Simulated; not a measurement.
Consider EuSi2Rh2, space group I4/mmm.

It takes space group I4/mmm (No. 139, tetragonal). The conventional cell has a = 4.097 Å, b = 4.097 Å, c = 10.237 Å, α = 90.00°, β = 90.00°, γ = 90.00°. Eu has 10 Si at 3.19 to 3.79 Å and 8 Rh at 3.28 Å nearest. Si has 4 Rh at 2.39 Å and 5 Si at 2.66 to 3.80 Å and 5 Eu at 3.19 to 3.79 Å nearest. Rh has 4 Si at 2.39 Å and 4 Rh at 2.90 Å and 4 Eu at 3.28 Å nearest. Farther neighbours are not listed.

```cif
data_structure
_symmetry_space_group_name_H-M 'P 1'
_symmetry_Int_Tables_number 1
_cell_length_a 5.8818
_cell_length_b 5.8818
_cell_length_c 5.8818
_cell_angle_alpha 139.231
_cell_angle_beta 139.231
_cell_angle_gamma 59.023
_cell_volume 85.94
loop_
_atom_site_label
_atom_site_type_symbol
_atom_site_fract_x
_atom_site_fract_y
_atom_site_fract_z
_atom_site_occupancy
Eu1 Eu 0.00000 0.00000 0.00000 1
Si2 Si 0.62978 0.62978 0.00000 1
Si3 Si 0.37022 0.37022 0.00000 1
Rh4 Rh 0.75000 0.25000 0.50000 1
Rh5 Rh 0.25000 0.75000 0.50000 1
```

Level of theory: PBEsol with U = 4.8 eV on Eu f; plane-wave spin-polarised DFT, collinear, default PAW files, self-consistent single point. Settings: cutoff 420 eV, 14×14×14 k-mesh, Fermi-Dirac occupations, smearing width 0.15 eV, initial order ferro +, supercell matrix ([1, 0, 0], [0, 1, 0], [0, 0, 1]), start orbitals atoms, PAW set soft 2, starting moments 7 0 0 0 0 μB. The run is spin-polarised. Functional: PBEsol with U = 4.8 eV on Eu f. The cell is a computed entry of a database, at its computed volume; whether it is the phase that this substance takes at low temperature was not checked, so the results belong to this structure alone. The 4f shell is half filled, so it carries no orbital moment to first order.

**Question.** What does the calculation give for the site moment?

By Hund's rule a half-filled 4f shell holds seven parallel spins, so Eu carries about 7 μB. The site moments add up to 6.82 μB, near the cell's 7.05 μB; the rest lies between the atoms. Symmetry leaves 3 kinds of site among the 5 atoms, and equivalent atoms carry values of equal size. Of the site moment by atom, the largest in size is 6.84 μB, on Eu1.

Site moment by atom:

| atom | site moment (μB) |
| --- | --- |
| Eu1 | 6.84 |
| Si2 | 0.00 |
| Si3 | 0.00 |
| Rh4 | -0.01 |
| Rh5 | -0.01 |

Cost of the run (SCF, PBEsol+U, spin-polarised, EuSi2Rh2, 5 atoms, k-mesh 14×14×14, cutoff 420 eV): 53 s of wall time on 4 threads of Intel Xeon Platinum 8559C (Emerald Rapids), shared host.

[Logs and program files are shortened in this print: banners, set-up blocks, solver, clock and traceback lines can be left out without a mark of their own.]

[Logs are printed without paths, hosts, clocks, repeated set-up lines and the standing remarks that a program may print on its own settings, such as how far it seeks lower states.]

[Hosts, paths, dates, database ids (printed as entryN), source tags and the programs' standing remarks are cut or masked in the printed files.]

[Where a cell is said to come from a database of computed structures, the database is the Materials Project.]
